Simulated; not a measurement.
# Bi2Te2Se (R-3m): band gap by G0W0 on LDA

Aim: the quasiparticle gap of Bi2Te2Se (R-3m), starting from LDA.

Calculated with an electronic-structure code; LDA, then G0W0 on it, plane waves, PAW.

**The experiments to reproduce.**

- Gap 300 meV: optical gap edge estimated from in-plane optical conductivity; infrared reflectance with Kramers-Kronig analysis; 295 K; bulk crystal (freshly cleaved floating-zone single crystal) (“Optical properties of Bi2Te2Se at ambient and high pressure”, 2012, arxiv:1209.3593).

- Gap 285 meV: optical gap from Tauc-Lorentz fit to transmission; infrared transmission; 295 K; bulk crystal (cleaved flakes of floating-zone crystal, about 0.8-9 um thick) (“Optical properties of Bi2Te2Se at ambient and high pressure”, 2012, arxiv:1209.3593).

- Gap 0.26 eV: direct optical gap at x=1, from extrapolated squared Kubelka-Munk function; diffuse reflectance FT-IR; 300 K; powder (finely ground melt-grown ingot, not fully ordered on the chalcogen sites) (“Two Band Model Interpretation of the p to n Transition in Ternary Tetradymite Topological Insulators”, 2015, arxiv:1506.05524).

Report form: the programs' logs are mostly left out.

## Step 1: The structure

It takes space group R-3m (No. 166, trigonal). The conventional cell has a = 4.322 Å, b = 4.322 Å, c = 31.757 Å, α = 90.00°, β = 90.00°, γ = 120.00°. Nearest to Bi lie 3 Te at 3.05 Å and 3 Se at 3.11 Å. Nearest to Te lie 3 Bi at 3.05 Å. Nearest to Se lie 6 Bi at 3.11 Å. Farther neighbours and most contacts between anions are not listed.

The cell and positions are those that the Materials Project relaxed with its own functionals (PBE, PBE+U or r2SCAN), kept fixed. At the settings of the band run the largest force is still 0.14 eV/Å. Spin-orbit coupling is left out unless a step names it. The default PAW set here is soft_2. Its files were made with PBE.

## Step 2: Bands along the symmetry lines

Levels along a band path, at the cheap level, show where the edges lie and whether the meshes to come will hold them.

This step: DFT, LDA, plane waves, PAW.

The input, input.yaml:

```yaml
crystal:
  lattice:
    - [2.1609687617, 1.2476358963, 10.5855712543]
    - [-2.1609687617, 1.2476358963, 10.5855712543]
    - [0.0, -2.4952717926, 10.5855712543]
  atoms:
    - { symbol: Bi, position: [0.60827876, 0.60827876, 0.60827876] }
    - { symbol: Bi, position: [0.39172124, 0.39172124, 0.39172124] }
    - { symbol: Te, position: [0.21959513, 0.21959513, 0.21959513] }
    - { symbol: Te, position: [0.78040487, 0.78040487, 0.78040487] }
    - { symbol: Se, position: [0.0, 0.0, 0.0] }
kpoints:
  mp_grid: { grid: [6, 6, 6] }
  band_path:
    path:
      - [[0.0, 0.0, 0.0], [0.5, 0.5, 0.5], [0.82407238, 0.17592762, 0.5]]
      - [[0.5, -0.17592762, 0.17592762], [0.5, 0.0, 0.0], [0.0, 0.0, 0.0], [0.33796381, -0.33796381, 0.0]]
      - [[0.66203619, 0.0, 0.33796381], [0.5, 0.0, 0.5], [0.0, 0.0, 0.0]]
    npoints: 10
hamiltonian:
  xc: lda
scf:
  occupations: { method: fermi_dirac, width: 0.02 }
  n_extra_bands: 5
output:
  eigenvalues: true
  forces: true
  stress: true
  write_density: true
  write_potential: true
  elf: true
  volumetric_format: npy
```

The run is started by

```
$ dft run input.yaml --threads 3 --pin off --max-ram 92160MiB --backend cuda --events-out ev --progress --plain --runs-dir out --devices 1 --max-vram 13GiB  # rebuilt from the run's record
```

Wall time 8.1 s (1 × NVIDIA H100 80GB HBM3 (shared by 6 runs) with 3 threads of AMD EPYC 7R13 (Zen 3), shared host); peak memory 1 GiB.

Numbers from this step:

| Item | Value |
| --- | --- |
| pressure | -2.671 GPa |
| filled bands | 39 |
| gap | 0.3696 eV |
| valence top at | Γ |
| conduction bottom at | Γ |
| least direct gap | 0.3696 eV |

The gap is direct, at Γ.

Electronic bands along the path, in eV, zero at the top of the highest nominally filled band:

| point | band 36 | band 37 | band 38 | band 39 | band 40 | band 41 | band 42 | band 43 |
| --- | --- | --- | --- | --- | --- | --- | --- | --- |
| Γ | -1.00 | -0.59 | -0.59 | 0.00 | 0.37 | 1.36 | 1.36 | 2.15 |
| halfway | -0.97 | -0.64 | -0.64 | -0.29 | 0.62 | 1.43 | 1.43 | 2.10 |
| T | -0.92 | -0.70 | -0.70 | -0.55 | 0.79 | 1.52 | 1.52 | 2.05 |
| halfway | -1.35 | -1.33 | -0.67 | -0.67 | 1.80 | 2.30 | 2.37 | 2.72 |
| H2 | -2.28 | -1.45 | -0.74 | -0.54 | 1.55 | 2.28 | 2.85 | 3.46 |
| jump to H0 | -2.28 | -1.45 | -0.74 | -0.54 | 1.55 | 2.28 | 2.85 | 3.46 |
| halfway | -2.10 | -1.51 | -1.33 | -0.81 | 2.27 | 2.39 | 2.89 | 3.16 |
| L | -2.15 | -1.60 | -0.79 | -0.52 | 1.03 | 1.97 | 2.84 | 3.08 |
| halfway | -1.48 | -0.89 | -0.71 | -0.37 | 1.12 | 2.07 | 2.23 | 2.71 |
| Γ | -1.00 | -0.59 | -0.59 | 0.00 | 0.37 | 1.36 | 1.36 | 2.15 |
| halfway | -1.85 | -0.72 | -0.51 | -0.34 | 1.49 | 1.68 | 2.13 | 3.03 |
| S0 | -2.45 | -1.42 | -0.81 | -0.53 | 1.56 | 2.52 | 2.59 | 3.66 |
| jump to S2 | -2.45 | -1.42 | -0.81 | -0.53 | 1.56 | 2.52 | 2.59 | 3.66 |
| halfway | -2.38 | -0.93 | -0.65 | -0.42 | 1.51 | 1.60 | 2.10 | 3.63 |
| F | -1.78 | -1.35 | -1.02 | -0.92 | 1.58 | 1.72 | 2.39 | 2.95 |
| halfway | -1.51 | -1.20 | -0.82 | -0.55 | 1.52 | 2.16 | 2.39 | 2.69 |
| Γ | -1.00 | -0.59 | -0.59 | 0.00 | 0.37 | 1.36 | 1.36 | 2.15 |

ELF in the ac plane of the conventional cell at fractional y = 0.000, with atoms of Bi and Te and Se within 0.2 Å of it. It is the smooth field of the valence electrons, not physical close to the nuclei.

Values, 24 rows by 14 columns, each cell a mean:
```
0.59 0.65 0.67 0.56 0.39 0.23 0.18 0.17 0.19 0.30 0.47 0.62 0.68 0.62
0.14 0.13 0.12 0.16 0.25 0.34 0.38 0.39 0.36 0.30 0.20 0.13 0.12 0.13
0.03 0.05 0.14 0.31 0.48 0.59 0.63 0.64 0.62 0.56 0.41 0.22 0.08 0.03
0.14 0.12 0.11 0.15 0.24 0.36 0.43 0.45 0.40 0.31 0.19 0.12 0.11 0.13
0.49 0.53 0.58 0.56 0.45 0.24 0.08 0.05 0.13 0.34 0.51 0.58 0.56 0.50
0.17 0.25 0.43 0.56 0.57 0.39 0.20 0.16 0.27 0.49 0.59 0.52 0.35 0.19
0.32 0.31 0.29 0.27 0.26 0.28 0.31 0.31 0.30 0.27 0.26 0.28 0.30 0.32
0.04 0.05 0.08 0.16 0.29 0.40 0.46 0.47 0.44 0.35 0.22 0.11 0.06 0.04
0.34 0.34 0.32 0.28 0.29 0.35 0.42 0.44 0.39 0.31 0.27 0.29 0.33 0.34
0.22 0.26 0.39 0.39 0.32 0.25 0.22 0.21 0.23 0.28 0.36 0.41 0.34 0.22
0.20 0.21 0.24 0.35 0.50 0.59 0.61 0.60 0.60 0.55 0.43 0.30 0.22 0.20
0.02 0.03 0.06 0.15 0.25 0.33 0.38 0.38 0.36 0.30 0.21 0.11 0.05 0.02
0.03 0.04 0.09 0.19 0.31 0.41 0.45 0.46 0.44 0.37 0.26 0.13 0.06 0.03
0.25 0.25 0.27 0.36 0.47 0.55 0.58 0.58 0.58 0.53 0.42 0.31 0.26 0.25
0.21 0.25 0.40 0.40 0.31 0.22 0.18 0.17 0.19 0.26 0.36 0.42 0.34 0.21
0.31 0.30 0.27 0.26 0.30 0.40 0.49 0.51 0.45 0.35 0.27 0.26 0.29 0.31
0.03 0.04 0.07 0.14 0.25 0.36 0.41 0.43 0.39 0.31 0.21 0.11 0.05 0.04
0.37 0.37 0.36 0.33 0.30 0.29 0.30 0.31 0.30 0.29 0.31 0.34 0.36 0.37
0.12 0.21 0.42 0.57 0.59 0.40 0.19 0.14 0.27 0.51 0.60 0.51 0.32 0.15
0.54 0.56 0.56 0.51 0.38 0.19 0.07 0.05 0.11 0.28 0.45 0.54 0.57 0.55
0.08 0.07 0.09 0.17 0.30 0.43 0.51 0.53 0.48 0.37 0.24 0.12 0.08 0.08
0.03 0.05 0.13 0.29 0.46 0.57 0.61 0.61 0.59 0.52 0.39 0.21 0.09 0.04
0.21 0.19 0.16 0.17 0.23 0.31 0.36 0.37 0.34 0.28 0.20 0.16 0.17 0.20
0.54 0.64 0.71 0.63 0.44 0.24 0.15 0.14 0.18 0.33 0.53 0.68 0.70 0.58
```
Columns run along a (4.3 Å), rows up along c (31.8 Å), edges of the conventional cell, whose origin can differ from the input's. Atoms in or near the plane, at fractional coordinates: Bi at (0.00, 0.61), Bi at (0.00, 0.39), Te at (0.00, 0.22), Te at (0.00, 0.78), Se at (0.00, 0.00).

Valence density in the ac plane of the conventional cell at fractional y = 0.000, with atoms of Bi and Te and Se within 0.2 Å of it. It is the smooth field of the valence electrons, not physical close to the nuclei.

Values in e/Å³, 24 rows by 14 columns, each cell a mean:
```
 7  3  1  0  0  0  0  0  0  0  0  0  1  5
 0  0  0  0  0  0  0  0  0  0  0  0  0  0
 0  0  0  0  0  0  0  0  0  0  0  0  0  0
 0  0  0  0  0  0  0  0  0  0  0  0  0  0
 3  2  1  0  0  0  0  0  0  0  0  0  1  2
 9  5  2  0  0  0  0  0  0  0  0  1  3  7
 0  0  0  0  0  0  0  0  0  0  0  0  0  0
 0  0  0  0  0  0  0  0  0  0  0  0  0  0
 1  1  0  0  0  0  0  0  0  0  0  0  1  1
 6  4  2  1  0  0  0  0  0  0  0  1  3  5
 0  0  0  0  0  0  0  0  0  0  0  0  0  0
 0  0  0  0  0  0  0  0  0  0  0  0  0  0
 0  0  0  0  0  0  0  0  0  0  0  0  0  0
 0  0  0  0  0  0  0  0  0  0  0  0  0  0
 6  4  2  1  0  0  0  0  0  0  0  1  3  5
 1  0  0  0  0  0  0  0  0  0  0  0  0  1
 0  0  0  0  0  0  0  0  0  0  0  0  0  0
 0  0  0  0  0  0  0  0  0  0  0  0  0  0
10  6  2  1  0  0  0  0  0  0  0  1  3  8
 1  1  0  0  0  0  0  0  0  0  0  0  1  1
 0  0  0  0  0  0  0  0  0  0  0  0  0  0
 0  0  0  0  0  0  0  0  0  0  0  0  0  0
 0  0  0  0  0  0  0  0  0  0  0  0  0  0
12  5  1  0  0  0  0  0  0  0  0  1  2  8
```
Columns run along a (4.3 Å), rows up along c (31.8 Å), edges of the conventional cell, whose origin can differ from the input's. Atoms in or near the plane, at fractional coordinates: Bi at (0.00, 0.61), Bi at (0.00, 0.39), Te at (0.00, 0.22), Te at (0.00, 0.78), Se at (0.00, 0.00).

## Step 3: G0W0 on the 4×4×4 mesh

G0W0 replaces the xc potential by the self-energy, built once from these orbitals. Only a window of levels is corrected, while the sums run over the empty bands that the input names.

This step: G0W0 on LDA, plane waves, PAW.

input.yaml, the sections that differ from step 2:

```yaml
kpoints:
  mp_grid: { grid: [4, 4, 4] }
scf:
  occupations: { method: fixed }
gw:
  n_empty_bands: 1018
  ecut_chi: 190.0
  qp_bands: [v2, c2]
  qp_kpoints: band_edges
  screening: { model: contour_deformation }
# crystal, hamiltonian: as in step 2
# output: removed
```

Elapsed: 2.9 min, on 1 × NVIDIA H100 80GB HBM3 (shared by 6 runs) with 3 threads; peak memory 4.2 GiB.

This step gave:

```
bands summed                                 : 1057
RPA ε∞ on this mesh (eigenvalues)            : 24.32, 29.97, 29.97
plane waves in the screening matrix          : 1001
q-points in the mesh                         : 64
G0W0 gap on the mesh                         : 0.7884 eV
k of the valence top                         : 0, 0, 0
k of the conduction bottom                   : 0, 0, 0
starting gap on the mesh                     : 0.3676 eV
Z at the valence top                         : 0.7567
Z at the conduction bottom                   : 0.7809
least direct G0W0 gap on the computed points : 0.7884 eV
```

The gap on the mesh goes from 0.37 eV to 0.79 eV, a correction of +0.42 eV. The program marks an edge row as in doubt. Between the two edge states, bare exchange in place of the xc potential would open the gap by 3.45 eV, and correlation takes back 3.03 eV.

Limits: finite bands, cutoff and mesh; model gap, bands may invert with spin-orbit coupling; mesh may overstate the screening; no spin-orbit coupling. v1 is the top filled band, c1 the lowest empty one. The levels before and after the correction (eV, zero at the valence-band top of each column):

|  | conduction bottom | valence top |
| --- | --- | --- |
| Kohn-Sham | 0.37 | 0.00 |
| G0W0 | 0.79 | 0.00 |

|  | level | occupation | energy (eV) |
| --- | --- | --- | --- |
| Kohn-Sham | Γ v2 | 2 | -0.586 |
| Kohn-Sham | Γ v1 | 2 | 0.000 |
| Kohn-Sham | Γ c1 | 0 | 0.368 |
| Kohn-Sham | Γ c2 | 0 | 1.359 |
| G0W0 | Γ v2 | 2 | -0.674 |
| G0W0 | Γ v1 | 2 | 0.000 |
| G0W0 | Γ c1 | 0 | 0.788 |
| G0W0 | Γ c2 | 0 | 1.759 |

The parts of the quasiparticle energy at the two band edges (eV; QP = start + Σx + Σc − Vxc):

| run | edge | start | Σx | Σc | Vxc | Z | QP |
| --- | --- | --- | --- | --- | --- | --- | --- |
| G0W0 | valence top | 7.65 | -14.94 | -0.04 | -14.70 | 0.76 | 7.37 |
| G0W0 | conduction bottom | 8.02 | -9.86 | -3.07 | -13.07 | 0.78 | 8.15 |

## Step 4: Spin-orbit coupling

Spin-orbit coupling can split or shift the edges; a non-collinear run measures by how much.

This step: DFT, LDA with spin-orbit coupling, plane waves, PAW.

input.yaml, the sections that differ from step 3:

```yaml
kpoints:
  mp_grid: { grid: [6, 6, 6] }
  band_path:
    path:
      - [0.0, 0.0, 0.0]
      - [0.5, 0.5, 0.5]
      - [0.82407238, 0.17592762, 0.5]
      - [0.5, -0.17592762, 0.17592762]
      - [0.5, 0.0, 0.0]
      - [0.33796381, -0.33796381, 0.0]
      - [0.66203619, 0.0, 0.33796381]
      - [0.5, 0.0, 0.5]
    npoints: 1
scf:
  occupations: { method: fermi_dirac, width: 0.02 }
  n_extra_bands: 10
magnetization:
  noncollinear: true
  spin_orbit: true
output:
  eigenvalues: true
  forces: true
  stress: true
# crystal, hamiltonian: as in step 3
# gw: removed
```

It took 11 s on 1 × NVIDIA H100 80GB HBM3 (shared by 6 runs) with 3 threads; peak memory 1.1 GiB.

Numbers from this step:

```yaml
pressure: -2.226 GPa
gap: 0.1498 eV
valence_top_at: k = (0.333, -0.500, -0.500)
conduction_bottom_at: k = (0.167, 0.167, 0.167)
least_direct_gap: 0.2722 eV
```

The gap stands −0.22 eV against LDA, and the valence top moves to (0.333, -0.500, -0.500), and the conduction bottom moves to (0.167, 0.167, 0.167).

With spin-orbit coupling the LDA gap goes from 0.370 eV to 0.150 eV, a change of −0.220 eV, read at the same corners and edge points and on the mesh. With a gap this narrow beside heavy atoms the coupling is no small change and can invert the bands, so the change can't simply be added to the G0W0 gap.

## Step 5: Outcome

| Quantity | Value |
| --- | --- |
| LDA gap | 0.37 eV, direct |
| G0W0 gap on the mesh | 0.79 eV, from k = Γ to k = Γ |
| GW settings | 4×4×4 mesh, 1018 empty bands, screening to 190 eV |
| known limits | not at the basis limit; model gap, bands may invert with spin-orbit coupling; mesh may overstate the screening; no spin-orbit coupling |

What this shows: The correction moves the gap on the mesh from 0.37 eV to 0.79 eV (+0.42 eV): the valence edge shifts by −0.28 eV and the conduction edge by +0.14 eV on the run's own scale. Z is 0.76 and 0.78 at the edges, as usual for well-defined quasiparticles. The GW step took 2.9 min, about 21 times the 8.1 s of the LDA step. Bands and cutoff are finite, so the gap is not at the basis limit. The miss can reach some tenths of an eV and take either sign; the mesh is an error of its own. Against experiment, by G0W0@LDA: the gap of 0.79 eV lies +0.49 eV from the measured 300 meV (optical, 295 K, 2012); the gap of 0.79 eV lies +0.50 eV from the measured 285 meV (optical, 295 K, 2012); the direct gap of 0.79 eV lies +0.53 eV from the measured 0.26 eV (direct, 300 K, 2015). An exciton line or allowed optical edge lies below the quasiparticle gap by the binding energy; a forbidden edge can push the onset above it. The calculation has static nuclei and no excitons; a measured gap holds zero-point and thermal motion, which mostly lowers it. With atoms this heavy the missing spin-orbit coupling can matter too. Where an edge is built on 6p states of lead, bismuth or thallium, scalar-relativistic gaps usually stand too wide, by a few tenths to over one eV. With atoms this heavy and so narrow a gap, spin-orbit coupling can invert the bands. These scalar-relativistic gaps are then model values, not to be set against experiment, and a spin-orbit change taken from DFT can't simply be added. The RPA ε∞ on this mesh reaches over 25; with a narrow direct gap a coarse mesh can overstate it, and the correction is then too small. The program marks a band-edge row as in doubt, so the gap is less sure than its digits.

[Paths, hosts, dates, memory and timing lines, banners, echoed tables and standing remarks are left out of the program output.]

[Logs are printed without paths, hosts, clocks, repeated set-up lines and the standing remarks that a program may print on its own settings, such as how far it seeks lower states.]

[Runs of the session that timed out or met a known fault of the program may be left out.]

[Cells called generated may have been cut or substituted from an entry of the Crystallography Open Database or the Materials Project.]

[Hosts, paths, dates, database ids (printed as entryN), source tags and the programs' standing remarks are cut or masked in the printed files.]
